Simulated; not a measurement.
# Bands by layer and vacuum level of the (211) face of bcc Ba (8-atom slab), part 2 of 2

Wanted: the bands by layer, the work function or ionisation potential, and valence spectra of the (211) face of bcc Ba (8-atom slab). Spin–orbit coupling is left out of the bands unless a step names it.

DFT, PBEsol, plane-wave PAW, default files, scalar-relativistic.

So far, work function, upper face (eV): step 2 (relaxation) 2.39.

### Step 3. Bands by layer (continued)

Regions along c: top from 19.1 to 25.9 Å, middle from 12.4 to 18.0 Å.

States with weight above 0.08 nearest the zero at (½,0) of the zone, within the window kept, -2.6 to 2.5 eV (levels that the program groups as degenerate share a row):

```tsv
E (eV)	weight, total	weight, top	weight, middle
-0.29	1.00	0.31	0.18
-0.28	1.00	0.21	0.43
-0.16	1.00	0.26	0.28
-0.07	1.00	0.39	0.15
-0.06	1.00	0.40	0.13
0.16	1.00	0.24	0.49
0.28	1.00	0.46	0.04
0.29	1.00	0.43	0.09
0.32	1.00	0.34	0.17
0.39	1.00	0.31	0.30
```

States with weight above 0.08 nearest the zero at Γ of the zone, within the window kept, -2.6 to 2.5 eV (levels that the program groups as degenerate share a row):

```tsv
E (eV)	weight, total	weight, top	weight, middle
-0.77	1.00	0.17	0.52
-0.52	1.00	0.38	0.12
-0.26	1.00	0.24	0.30
-0.17	1.00	0.29	0.38
0.37	1.00	0.21	0.45
0.37	1.00	0.36	0.22
0.48	1.00	0.32	0.20
0.58	1.00	0.23	0.30
0.63	1.00	0.26	0.39
0.70	1.00	0.21	0.34
```

States with weight above 0.08 nearest the zero at (0,½) of the zone, within the window kept, -2.6 to 2.5 eV (levels that the program groups as degenerate share a row):

```tsv
E (eV)	weight, total	weight, top	weight, middle
-0.81	2.00	0.31	1.04
-0.49	2.00	0.72	0.25
-0.21	2.00	0.59	0.56
-0.21	2.00	0.46	0.85
0.13	2.00	0.34	0.98
0.29	2.00	0.59	0.58
0.68	2.00	0.30	1.05
0.69	2.00	0.58	0.64
0.94	2.00	0.48	0.70
1.14	2.00	0.59	0.69
```

States with weight above 0.08 nearest the zero at (½,½) of the zone, within the window kept, -2.6 to 2.5 eV (levels that the program groups as degenerate share a row):

```tsv
E (eV)	weight, total	weight, top	weight, middle
-1.05	2.00	0.61	0.66
-0.91	2.00	0.31	0.95
0.18	2.00	0.94	0.05
0.64	2.00	0.36	0.92
0.76	2.00	0.64	0.43
0.92	2.00	0.59	0.59
0.96	2.00	0.57	0.66
1.07	2.00	0.58	0.61
1.10	2.00	0.44	0.75
1.25	2.00	0.35	1.00
```

The largest force component on a free atom is 0.006 eV/Å, so the atoms are at rest for these settings too. At the Fermi level the DOS is 11.91 states/eV a cell.

### Step 4. Other settings

This step: DFT, PBEsol, plane-wave PAW, default files, scalar-relativistic; changed: hamiltonian.dispersion = "d3bj", basis.ecutwfc = "44.1 Ry".

Some settings are changed to see whether the read-outs move.

Input file input.yaml:

```yaml
crystal:
  lattice:
    - [8.313120037, 0.0, 0.0]
    - [-10.5803345926, 3.7023458657, 0.0]
    - [0.0, 0.0, 30.3258407607]
  atoms:
    - { symbol: Ba, position: [0.085743949, 0.085743949, 0.7218139325] }
    - { symbol: Ba, position: [0.6638222182, 0.1638222182, 0.6624748101] }
    - { symbol: Ba, position: [0.4257498814, 0.4257498814, 0.5958176778] }
    - { symbol: Ba, position: [0.0833333332, 0.5833333332, 0.533742654] }
    - { symbol: Ba, position: [0.7500000002, 0.7500000002, 0.466257346] }
    - { symbol: Ba, position: [0.4075834519, 0.9075834519, 0.4041823222] }
    - { symbol: Ba, position: [0.1695111151, 0.1695111151, 0.3375251899] }
    - { symbol: Ba, position: [0.7475893843, 0.2475893843, 0.2781860675] }
kpoints:
  mp_grid: { grid: [14, 14, 1] }
scf:
  occupations: { method: fermi_dirac, width: 0.05 }
  n_extra_bands: 27
hamiltonian:
  xc: pbesol
  pseudopotentials: { kind: paw }
  dispersion: d3bj
output:
  forces: true
  write_potential: true
  volumetric_format: []
  dos:
    projected: true
    de: 0.05
    e_range: [-30, 12]
    method: { smearing: { sigma: 0.15, scheme: gaussian } }
basis:
  ecutwfc: "44.1 Ry"
```

The run is started by

```
$ dft run input.yaml --threads 4 --pin off --max-ram 10240MiB --backend cpu --events-out ev --progress --plain --runs-dir out
```

Wall time 80 s (4 threads of Intel Xeon 6975P-C (Granite Rapids), shared host); peak memory 6 GiB.

Numbers from this step:

- free energy: -46900.9145 eV
- energy at zero smearing: -46900.8666 eV
- share of occupied states in no projected shell: 0.0612 of the occupied states in the window

The DOS has structure finer than the step of the table below, so its rows give means over 1 eV, whole bins alone (the curve runs from -30.0 to 2.23 eV). Peaks (eV: height): total -28.8: 34.1, -14.6: 36.1, -13.9: 64.4, 0.8: 30.6; Ba 5d* 0.8: 29.4; Ba 6s -0.8: 7.91; Ba 6p -0.9: 0.190; Ba 5p -14.6: 35.9, -13.9: 64.0.

* holds the states left over by the projection beside any projected weight of its own. The DOS by E, zero at the Fermi level; means over each step; values in states/eV/cell:

```tsv
E (eV)	total	Ba 5d*	Ba 6s	Ba 6p	Ba 5p	Ba 5s
-29	14.8	0	0.193	0	0.00121	14.6
-28	0.497	0	0.00764	0	0	0.489
-27	0	0	0	0	0	0
-26	0	0	0	0	0	0
-25	0	0	0	0	0	0
-24	0	0	0	0	0	0
-23	0	0	0	0	0	0
-22	0	0	0	0	0	0
-21	0	0	0	0	0	0
-20	0	0	0	0	0	0
-19	0	0	0	0	0	0
-18	0	0	0	0	0	0
-17	0	0	0	0	0	0
-16	0	0	0	0	0	0
-15	7.55	0	0.0458	0	7.50	0
-14	40.0	0	0.264	0	39.8	0
-13	0.411	0	7.6e-4	0	0.410	0
-12	0	0	0	0	0	0
-11	0	0	0	0	0	0
-10	0	0	0	0	0	0
-9	0	0	0	0	0	0
-8	0	0	0	0	0	0
-7	0	0	0	0	0	0
-6	0	0	0	0	0	0
-5	0	0	0	0	0	0
-4	0	0	0	0	0	0
-3	0.128	5.4e-4	0.126	0.00117	0	0
-2	1.94	0.0353	1.85	0.0508	0	0
-1	7.21	1.32	5.74	0.153	0	0
0	14.8	10.8	3.98	0.0614	0	0
1	23.6	22.7	0.846	0.0261	0	0
```

Simulated valence spectra by photon energy, shown to 13 eV, since a deeper line would dwarf them at some energies; the 100 % can be that line's tail at the edge; this run's widths, added to any smearing of the DOS itself: Gaussian 0.2 eV, Lorentzian 0.1 eV plus 0.05 an eV of depth. The intensity by binding energy, zero at the Fermi level; values in % of the maximum within 13 eV:

```tsv
binding energy (eV)	21.2 eV	100 eV	1486.7 eV	5950 eV
-1.0	0.836	1.31	1.12	0.978
-0.5	2.48	2.25	2.07	1.54
0.0	57.5	26.7	29.8	15.4
0.5	66.5	47.6	41.9	28.3
1.0	17.1	28.3	18.2	17.6
1.5	3.78	15.4	8.16	9.47
2.0	1.27	8.96	4.77	5.81
2.5	0.538	4.33	2.66	3.15
3.0	0.257	1.94	1.47	1.55
3.5	0.168	1.69	1.38	1.41
4.0	0.121	1.72	1.43	1.46
4.5	0.0920	1.81	1.53	1.56
5.0	0.0724	1.95	1.66	1.70
5.5	0.0585	2.14	1.83	1.87
6.0	0.0483	2.36	2.03	2.07
6.5	0.0405	2.64	2.29	2.33
7.0	0.0345	2.98	2.59	2.64
7.5	0.0298	3.40	2.98	3.02
8.0	0.0259	3.93	3.46	3.50
8.5	0.0228	4.61	4.08	4.12
9.0	0.0202	5.49	4.88	4.93
9.5	0.0180	6.67	5.97	6.01
10.0	0.0162	8.30	7.49	7.52
10.5	0.0146	10.6	9.68	9.71
11.0	0.0132	14.2	13.0	13.1
11.5	-	20.0	18.6	18.6
12.0	-	30.3	28.7	28.7
12.5	-	52.0	50.4	50.4
```

Spectra as before, but with a recipe of its own (widths, and in some runs the light), which changes peak heights and what is resolved: Gaussian 0.2 eV, Lorentzian 0.1 eV plus 0.05 times the binding energy, unpolarised light, analyser at 60°, emission 45° from the normal, Fermi edge at 77 K; some photon energies differ too.

The two runs compared:

```tsv
quantity	this run	base run	difference
work function, upper face (eV)	2.3942	2.3944	-2.0e-4
work function, lower face (eV)	2.3942	2.3944	-2.0e-4
DOS at the Fermi level (states/eV/cell)	11.909	11.909	-3.0e-4
```

The work function move by 0.00 eV at most against the base run, so this change doesn't matter for them.

### Step 5. What came out

```yaml
work_function: 2.39 eV
states_held_at_the_top: 0.18 eV at (½,½) (47 % on each face); 0.28 eV at (½,0) (46 % on each face); 2.31 eV at (½,0) (43 % on each face)
```

In words: The Fermi level of the (211) face of bcc Ba (8-atom slab) lies 2.39 eV below the vacuum. 3 levels of weight over 0.3 between −3.0 and 2.5 eV at the labelled points keep to the outer layers (over 36 % in the top region, under 6 % in the middle), as surface states do (in so thin a slab a quantum-well level with a node in the middle can look the same); of these the nearest to the zero is at 0.18 eV ((½,½)), an empty state that only inverse or two-photon photoemission would see. At 21.2 eV the valence spectrum has its highest listed peak within 10.8 eV at 0.3 eV (Ba 5d*). At 1486.7 eV the valence spectrum has its highest listed peak within 13 eV at 0.3 eV (Ba 5d*), and the deeper Ba 5p line at 14.0 eV is higher still (without the spin–orbit splitting that a measurement shows). The shell named is the one with most of the intensity, cross sections included, not always the one with most states there. In the main run, from 1486.7 eV towards hard X-rays the Ba 5s share grows by 13 points, as its cross section falls more slowly with photon energy than those of the shells it gains on. Small or evenly spaced maxima in the DOS and spectra can be ripples of the k-mesh or the slab's few quantum-well levels. Spin–orbit coupling is left out, which matters for the heavy atoms here. The slab's own atoms span 13.5 Å, so bulk bands appear as a few quantum-well levels, and states of the two faces can mix.

[Logs are printed without paths, hosts, clocks, repeated set-up lines and the standing remarks that a program may print on its own settings, such as how far it seeks lower states.]

[Hosts, paths, dates, database ids (printed as entryN), source tags and the programs' standing remarks are cut or masked in the printed files.]

[Maps of the electrostatic potential energy from the program leave out the sawtooth potential of an applied field or a dipole correction, so their vacuum need not be flat; work functions include it.]
